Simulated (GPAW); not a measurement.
# Se K-edge XANES of Se on a S site in TiS

Aim: near-edge spectra at the defect, next to it and farther off in Se on a S site in TiS.

Main program and level: GPAW 26.7.0; X-ray absorption from dipole matrix elements to empty bands, plane-wave PAW LDA.

## 1. Set-up

The cell holds 24 atoms: 12 Ti, 1 Se and 11 S. Its edges and angles: a = 6.834 Å, b = 6.834 Å, c = 9.661 Å, α = 110.7°, β = 69.3°, γ = 120.0°. It derives from TiS. Se on a S site, neutral, in a 24-site supercell of TiS.

As a file:

```
Ti Se S
1.0
    -3.41700    5.91842    0.00000
    -3.41700   -5.91842    0.00000
     0.00000    3.94561    8.81833
Ti Se S
12 1 11
Direct
  0.37800 0.62200 0.86600
  0.37800 0.12200 0.86600
  0.87800 0.12200 0.86600
  0.87800 0.62200 0.86600
  0.62200 0.37800 0.13400
  0.62200 0.87800 0.13400
  0.12200 0.87800 0.13400
  0.12200 0.37800 0.13400
  0.50000 0.50000 0.50000
  0.50000 0.00000 0.50000
  0.00000 0.00000 0.50000
  0.00000 0.50000 0.50000
  0.22600 0.77400 0.32200
  0.22600 0.27400 0.32200
  0.72600 0.27400 0.32200
  0.72600 0.77400 0.32200
  0.77400 0.22600 0.67800
  0.77400 0.72600 0.67800
  0.27400 0.72600 0.67800
  0.27400 0.22600 0.67800
  0.00000 0.00000 0.00000
  0.00000 0.50000 0.00000
  0.50000 0.50000 0.00000
  0.50000 0.00000 0.00000
```

## 2. Relaxation

Bond lengths around the absorber set the edge shape, so the atoms are relaxed before any spectrum.

Contents of relax.py:

```python
import numpy as np
from ase import Atoms
from ase.parallel import parprint, paropen
from gpaw import GPAW, PW, FermiDirac, Mixer, MixerDif, setup_paths
from ase.optimize import BFGS

atoms = Atoms('Ti12SeS11',
    cell=[[-3.417, 5.91841761, 0],
     [-3.417, -5.91841761, 0],
     [0, 3.94561174, 8.81833333]],
    scaled_positions=[[0.378, 0.622, 0.866],
     [0.378, 0.122, 0.866],
     [0.878, 0.122, 0.866],
     [0.878, 0.622, 0.866],
     [0.622, 0.378, 0.134],
     [0.622, 0.878, 0.134],
     [0.122, 0.878, 0.134],
     [0.122, 0.378, 0.134],
     [0.5, 0.5, 0.5],
     [0.5, 0, 0.5],
     [0, 0, 0.5],
     [0, 0.5, 0.5],
     [0.226, 0.774, 0.322],
     [0.226, 0.274, 0.322],
     [0.726, 0.274, 0.322],
     [0.726, 0.774, 0.322],
     [0.774, 0.226, 0.678],
     [0.774, 0.726, 0.678],
     [0.274, 0.726, 0.678],
     [0.274, 0.226, 0.678],
     [0, 0, 0],
     [0, 0.5, 0],
     [0.5, 0.5, 0],
     [0.5, 0, 0]],
    pbc=True)
atoms.calc = GPAW(legacy_gpaw=True, mode=PW(400, force_complex_dtype=True), xc='LDA', setups={},
    kpts={'size': (3, 3, 3), 'gamma': True}, occupations=FermiDirac(0.08),
    charge=0, mixer=Mixer(0.1, 5, 50), maxiter=150,
    convergence={'density': 0.0001, 'eigenstates': 1e-6}, txt='relax.txt')
steps = []
opt = BFGS(atoms, logfile='-')
opt.attach(lambda: steps.append([atoms.get_potential_energy(), float(np.linalg.norm(atoms.get_forces(), axis=1).max())]))
done = opt.run(fmax=0.06, steps=35)
out = dict(done=bool(done), steps=steps, frac=atoms.get_scaled_positions().tolist())
import json
with paropen('out.json', 'w') as f:
    json.dump(out, f)
```

On the command line:

```console
> OMP_NUM_THREADS=1 mpirun -n 4 gpaw python relax.py
```

Numbers of over 12 decimals in the logs are rounded to 6 here.

Output:

```text
Input parameters:
  convergence: {density: 0.0001,
                eigenstates: 1e-06}
  kpts: {gamma: True,
         size: (3, 3, 3)}
  maxiter: 150
  mixer: {backend: pulay,
          beta: 0.1,
          method: separate,
          nmaxold: 5,
          weight: 50}
  mode: {ecut: 400.0,
         force_complex_dtype: True,
         name: pw}
  occupations: {fixmagmom: False,
                name: fermi-dirac,
[...]
Forces in eV/Ang:
[...]
22 S     0.00000    0.01843   -0.02605
 23 S    -0.01596   -0.00922   -0.02605
Step     Time          Energy          fmax
BFGS:    0 03:34:25     -180.370743        0.947490
BFGS:    1 03:36:06     -180.493854        0.778416
BFGS:    2 03:38:53     -180.892157        0.447873
BFGS:    3 03:40:26     -180.908341        0.405033
[...]
BFGS:   23 04:13:06     -181.154512        0.078213
BFGS:   24 04:13:58     -181.155093        0.048693
[key lines of the parts left out:]
Converged after 6 iterations.
Dipole moment: (0.000000, -27.605606, -16.244042) |e|*Ang
Free energy:   -181.155093
Fermi level: 10.55349
```

The job ended after 43 min (4 MPI ranks of Arm Neoverse N1, shared host; peak memory 0.37 GiB).

In 24 steps the energy fell by 789 meV (energies extrapolated to zero smearing) and the largest force to 0.049 eV/Å. Atom 21 (S; the text counts from 1, the script from 0) is among those that moved most, by 0.37 Å.

## 3. The field without a hole

The ground state comes first: it tells whether the system has a gap, which decides how the excited electron is treated.

Contents of scf.py:

```python
import numpy as np
from ase import Atoms
from ase.parallel import parprint, paropen
from gpaw import GPAW, PW, FermiDirac, Mixer, MixerDif, setup_paths
from gpaw.test import gen
setup_paths.insert(0, '.')
gen('Se', name='nch1s', xcname='LDA', corehole=(1, 0, 0), write_xml=True)
from gpaw.mpi import world
world.barrier()

atoms = Atoms('Ti12SeS11',
    cell=[[-3.417, 5.91841761, 0],
     [-3.417, -5.91841761, 0],
     [0, 3.94561174, 8.81833333]],
    scaled_positions=[[0.3825261, 0.6174739, 0.8524223],
     [0.4139429, 0.1342358, 0.8545318],
     [0.8657618, 0.1342382, 0.8545318],
     [0.8657642, 0.5860571, 0.8545318],
     [0.6170735, 0.3829265, 0.1487814],
     [0.6629605, 0.9024288, 0.1418962],
     [0.0975706, 0.9024294, 0.1418967],
     [0.0975712, 0.3370395, 0.1418962],
     [0.4994168, 0.5005832, 0.5017407],
     [0.5023528, 0.0028636, 0.503384],
     [0.9971295, 0.0028705, 0.503384],
     [0.9971364, 0.4976472, 0.503384],
     [0.2269083, 0.7730917, 0.3192733],
     [0.2193874, 0.2754695, 0.3315514],
     [0.7245307, 0.2754693, 0.3315531],
     [0.7245305, 0.7806126, 0.3315514],
     [0.7771894, 0.2228106, 0.6684297],
     [0.7732075, 0.7225729, 0.6719378],
     [0.277427, 0.722573, 0.6719394],
     [0.2774271, 0.2267925, 0.6719378],
     [0.0139155, 0.9860845, 0.9582509],
     [0.0046166, 0.5089312, 0.0132457],
     [0.49107, 0.50893, 0.0132451],
     [0.4910688, 0.9953834, 0.0132457]],
    pbc=True)
atoms.calc = calc = GPAW(legacy_gpaw=True, mode=PW(400, force_complex_dtype=True), xc='LDA', setups={12: 'nch1s'},
    kpts={'size': (4, 4, 4), 'gamma': True}, occupations=FermiDirac(0.05),
    charge=0, mixer=Mixer(0.1, 5, 50), maxiter=150,
    convergence={'density': 0.0001, 'eigenstates': 1e-6}, txt='scf.txt')
energy = atoms.get_potential_energy() + calc.get_reference_energy()
ef = calc.get_fermi_level()
out = dict(energy=energy, fermi=ef, forces=atoms.get_forces().tolist())
parprint(f'all-electron energy {energy:.4f} eV, Fermi level {ef:.4f} eV')
ev = np.array([[calc.get_eigenvalues(k, s) for k in range(len(calc.get_ibz_k_points()))] for s in range(calc.get_number_of_spins())])
out['homo'], out['lumo'], out['counts'] = ev[ev < ef].max(), ev[ev > ef].min(), sorted(set((ev < ef).sum((0, 2)).tolist()))
out['filled'] = (ev[:, 0] < ef).sum(1).tolist()
import json
with paropen('out.json', 'w') as f:
    json.dump(out, f)
```

On the command line:

```console
> OMP_NUM_THREADS=1 mpirun -n 4 gpaw python scf.py
```

Output:

```text
Input parameters:
  convergence: {density: 0.0001,
                eigenstates: 1e-06}
  kpts: {gamma: True,
         size: (4, 4, 4)}
  maxiter: 150
  mixer: {backend: pulay,
          beta: 0.1,
          method: separate,
          nmaxold: 5,
          weight: 50}
  mode: {ecut: 400.0,
         force_complex_dtype: True,
         name: pw}
  occupations: {fixmagmom: False,
                name: fermi-dirac,
                width: 0.05}
  setups: {12: nch1s}

Initialize ...

[... PAW data sets ...]

Reference energy: -463174.985724  # eV

Spin-paired calculation

[... convergence settings ...]
Symmetries present (total): 2
  [... symmetry matrices ...]

64 k-points: 4 x 4 x 4 Monkhorst-Pack grid + [1/8,1/8,1/8]
24 k-points in the irreducible part of the Brillouin zone
       k-points in crystal coordinates                weights
   0:     0.00000000    0.00000000    0.00000000          1/64
   1:     0.00000000    0.00000000    0.25000000          2/64
   2:     0.00000000    0.00000000    0.50000000          1/64
   3:     0.25000000   -0.25000000   -0.25000000          2/64
   4:     0.25000000   -0.25000000    0.00000000          2/64
   5:     0.25000000   -0.25000000    0.25000000          2/64
   6:     0.25000000   -0.25000000    0.50000000          2/64
   7:     0.25000000    0.00000000   -0.25000000          4/64
   8:     0.25000000    0.00000000    0.00000000          4/64
   9:     0.25000000    0.00000000    0.25000000          4/64
          ...
  23:     0.50000000    0.50000000    0.50000000          1/64

Wave functions: Plane wave expansion
  Cutoff energy: 400.000 eV
  Number of coefficients (min, max): 6464, 6491
  Pulay-stress correction: 0.000000 eV/Ang^3 (de/decut=0.000000)
  Using FFTW library
  Wavefunction extrapolation:
    Improved wavefunction reuse through dual PAW basis

Occupation numbers: Fermi-Dirac:
  width: 0.0500  # eV

Eigensolver
   Davidson(niter=2)

Densities:
  Coarse grid: 32*32*45 grid
  Fine grid: 64*64*90 grid
  Total Charge: 0.000000

Density mixing:
  Method: separate
  Backend: pulay
  Linear mixing parameter: 0.1
  old densities: 5
  Width of damping distribution: 1.1
  Damping of long wavelength oscillations: 50

[... Hamiltonian set-up ...]
Number of atoms: 24
Number of atomic orbitals: 204
Number of bands in calculation: 134
Number of valence electrons: 216
Bands to converge: occupied

... initialized

Initializing position-dependent things.

Density initialized from atomic densities
Creating initial wave functions:
  134 bands from LCAO basis set

                   Ti

              Ti     Ti
                TiS
                   Ti
            SSi     S Ti

              S Ti
                 S

           S       S
                Ti
             Se
         Ti       Ti
              S
            Ti
         S       S

Atomic positions and initial magnetic moments

Positions:
   0 Ti    -3.417000    1.972808    7.516944    ( 0.0000,  0.0000,  0.0000)
   1 Ti    -1.873127    5.027074    7.535546    ( 0.0000,  0.0000,  0.0000)
   2 Ti    -3.417000    7.701113    7.535546    ( 0.0000,  0.0000,  0.0000)
   3 Ti    -4.960873    5.027074    7.535546    ( 0.0000,  0.0000,  0.0000)
   4 Ti    -3.417000    1.972813    1.312004    ( 0.0000,  0.0000,  0.0000)
   5 Ti    -5.348935   -0.857406    1.251288    ( 0.0000,  0.0000,  0.0000)
   6 Ti    -3.417000   -4.203621    1.251292    ( 0.0000,  0.0000,  0.0000)
[...]
21 S     -1.754793   -2.932482    0.116805    ( 0.0000,  0.0000,  0.0000)
  22 S     -3.417000   -0.053443    0.116800    ( 0.0000,  0.0000,  0.0000)
  23 S     -5.079207   -2.932482    0.116805    ( 0.0000,  0.0000,  0.0000)

Unit cell:
           periodic     x           y           z      points  spacing
  1. axis:    yes   -3.417000    5.918418    0.000000    32     0.1805
  2. axis:    yes   -3.417000   -5.918418    0.000000    32     0.1805
  3. axis:    yes    0.000000    3.945612    8.818333    45     0.1960

  Lengths:   6.834000   6.834000   9.660790
  Angles:  110.713657  69.286343 120.000000

Effective grid spacing dv^(1/3) = 0.1978

iter:   1  -180.624128
iter:   2  -181.661831   -0.41  -1.43
iter:   3  -181.442451   -1.24  -1.47
iter:   4  -180.945128   -1.67  -1.51
iter:   5  -181.060481   -1.03  -1.61
iter:   6  -181.089204   -1.79  -1.91
iter:   7  -181.779049   -1.38  -1.91
iter:   8  -181.028575   -0.93  -1.79
iter:   9  -181.014205   -1.60  -2.03
iter:  10  -180.894355   -2.44  -2.31
iter:  11  -180.892707   -3.17  -2.55
iter:  12  -180.890156c  -3.38  -2.65
iter:  13  -180.889792c  -4.01  -2.84
iter:  14  -180.889024c  -4.38  -2.93
iter:  15  -180.888226c  -4.05  -3.00
iter:  16  -180.887973c  -4.63  -3.20
iter:  17  -180.887888c  -5.41  -3.41
iter:  18  -180.887859c  -5.42  -3.59
iter:  19  -180.887885c  -5.72  -3.83
iter:  20  -180.887850c  -6.42c -3.96
iter:  21  -180.887839c  -6.35c -4.07c

Converged after 21 iterations.

Dipole moment: (-0.000000, -27.608124, -16.252248) |e|*Ang

Energy contributions relative to reference atoms: (reference = -463174.985724)

Kinetic:       +163.515770
Potential:     -142.529005
External:        +0.000000
XC:            -201.907378
Entropy (-ST):   -0.173552
Local:           +0.119550
SIC:             +0.000000
--------------------------
Free energy:   -180.974615
Extrapolated:  -180.887839

Showing only first 2 kpts
 Kpt  Band  Eigenvalues  Occupancy
  0   106     10.09173    1.99985
  0   107     10.72452    0.08375
  0   108     10.93303    0.00135
  0   109     10.93307    0.00135

  1   106     10.38245    1.95227
  1   107     10.53591    1.31039
  1   108     10.81497    0.01422
  1   109     10.81502    0.01420

Fermi level: 10.56800

No gap
No difference between direct/indirect transitions

Forces in eV/Ang:
  0 Ti    0.00000    0.00001    0.04320
  1 Ti    0.00726   -0.00420   -0.02939
  2 Ti    0.00000    0.00840   -0.02939
  3 Ti   -0.00726   -0.00420   -0.02939
  4 Ti    0.00000   -0.00000    0.00518
  5 Ti    0.05218   -0.03012    0.07121
  6 Ti    0.00000    0.06023    0.07120
[...]
21 S     0.05268   -0.03041   -0.07194
 22 S     0.00000    0.06082   -0.07195
 23 S    -0.05268   -0.03041   -0.07194
Scalar-relativistic atomic LDA calculation for Se (Selenium, Z=34)
Core hole in 1s state (1s occupation: 2.0)
600 radial gridpoints.
|------------------------------------------------|
|------------------------------------------------|
[... the atom generator's iteration count ...]

Energy contributions:
-------------------------
Kinetic:    +2473.673807
XC:           -84.568572
Potential:  -4815.191637
-------------------------
Total:      -2426.086403

state      eigenvalue         ekin         rmax
-----------------------------------------------
1s^2.0 :  -458.454063   585.610500        0.029
2s^2.0 :   -58.944272   113.958427        0.165
2p^6.0 :   -51.926385   111.024402        0.132
3s^2.0 :    -7.811225    26.858720        0.503
3p^6.0 :    -5.612216    24.321149        0.500
3d^10.0:    -1.962010    19.216000        0.451
4s^2.0 :    -0.642093     3.714776        1.502
4p^4.0 :    -0.244602     2.288913        1.798
-----------------------------------------------
(units: Bohr and Hartree)

Generating PAW setup
Kinetic energy of the core from tauc = 2487.595922
Cutoffs:
rc(s)=1.600
rc(p)=1.900
rc(d)=1.600
rc(vbar)=1.440
rc(comp)=1.600
rc(nct)=1.900

Kinetic energy of the core states: 2457.088603
Charge: 0.0
Core electrons: 28.0
Valence electrons: 6.0
Pseudo-core charge: 1.089569
Shape function alpha=3.906
Pseudo-electron charge 7.390631
state    eigenvalue         norm
--------------------------------
4s(2) :    -0.642093     1.095786
*s    :     0.357907
4p(4) :    -0.244602     1.027373
*p    :     0.755398
*d    :     0.000000
--------------------------------

Diagonalizing with gridspacing h=0.050

state   all-electron     PAW
-------------------------------
4s:      -0.642093    -0.642657
4p:      -0.244602    -0.244988
*d:                    0.040490
*f:                    0.073581
-------------------------------
all-electron energy -463355.8736 eV, Fermi level 10.5680 eV
```

Wall time 7 min (4 MPI ranks); peak memory 0.52 GiB.

The mesh shows no gap, so the system is treated as a metal and the core electron is put at the Fermi level (neutral cell).

## 4. Reference energy of the cell

The photon energy needs a difference of total energies, so the cell and mesh of the coming hole run are first run without a hole.

Changes to scf.py since step 3:

```diff
@@ -40,3 +40,3 @@
 atoms.calc = calc = GPAW(legacy_gpaw=True, mode=PW(400, force_complex_dtype=True), xc='LDA', setups={12: 'nch1s'},
-    kpts={'size': (4, 4, 4), 'gamma': True}, occupations=FermiDirac(0.05),
+    kpts={'size': (3, 3, 3), 'gamma': True}, occupations=FermiDirac(0.1),
     charge=0, mixer=Mixer(0.1, 5, 50), maxiter=150,
```

Output:

```text
Input parameters:
  convergence: {density: 0.0001,
                eigenstates: 1e-06}
  kpts: {gamma: True,
         size: (3, 3, 3)}
  maxiter: 150
  mixer: {backend: pulay,
          beta: 0.1,
          method: separate,
          nmaxold: 5,
          weight: 50}
  mode: {ecut: 400.0,
         force_complex_dtype: True,
         name: pw}
  occupations: {fixmagmom: False,
                name: fermi-dirac,
[...]
4s(2) :    -0.642093     1.095786
*s    :     0.357907
4p(4) :    -0.244602     1.027373
*p    :     0.755398
*d    :     0.000000
--------------------------------

Diagonalizing with gridspacing h=0.050

state   all-electron     PAW
-------------------------------
4s:      -0.642093    -0.642657
4p:      -0.244602    -0.244988
*d:                    0.040490
*f:                    0.073581
-------------------------------
all-electron energy -463355.9512 eV, Fermi level 10.5558 eV
[key lines of the parts left out:]
Converged after 23 iterations.
Dipole moment: (-0.000000, -27.605283, -16.245732) |e|*Ang
Free energy:   -181.261292
Fermi level: 10.55577
```

Run time: 3.5 min. Hardware: 4 MPI ranks; peak memory 0.35 GiB; 14 min of CPU time.

Reference energy: -463355.951 eV with the cores included.

(Continued in part 2 of 3.)

[Banner, clock and machine lines of the logs are left out without a mark of their own.]

[Logs are printed without paths, hosts, clocks, repeated set-up lines and the standing remarks that a program may print on its own settings, such as how far it seeks lower states.]

[Hosts, paths, dates, database ids (printed as entryN), source tags and the programs' standing remarks are cut or masked in the printed files.]

[Lists of maxima count a maximum above −3 eV only where it reaches 4 % of the highest in the window and stands out from its surroundings by 2 % of it (1.5 % where it reaches 55 %); shoulders and weaker maxima are passed over, and of the rest the first, up to two pre-edge ones and the few strongest are named.]
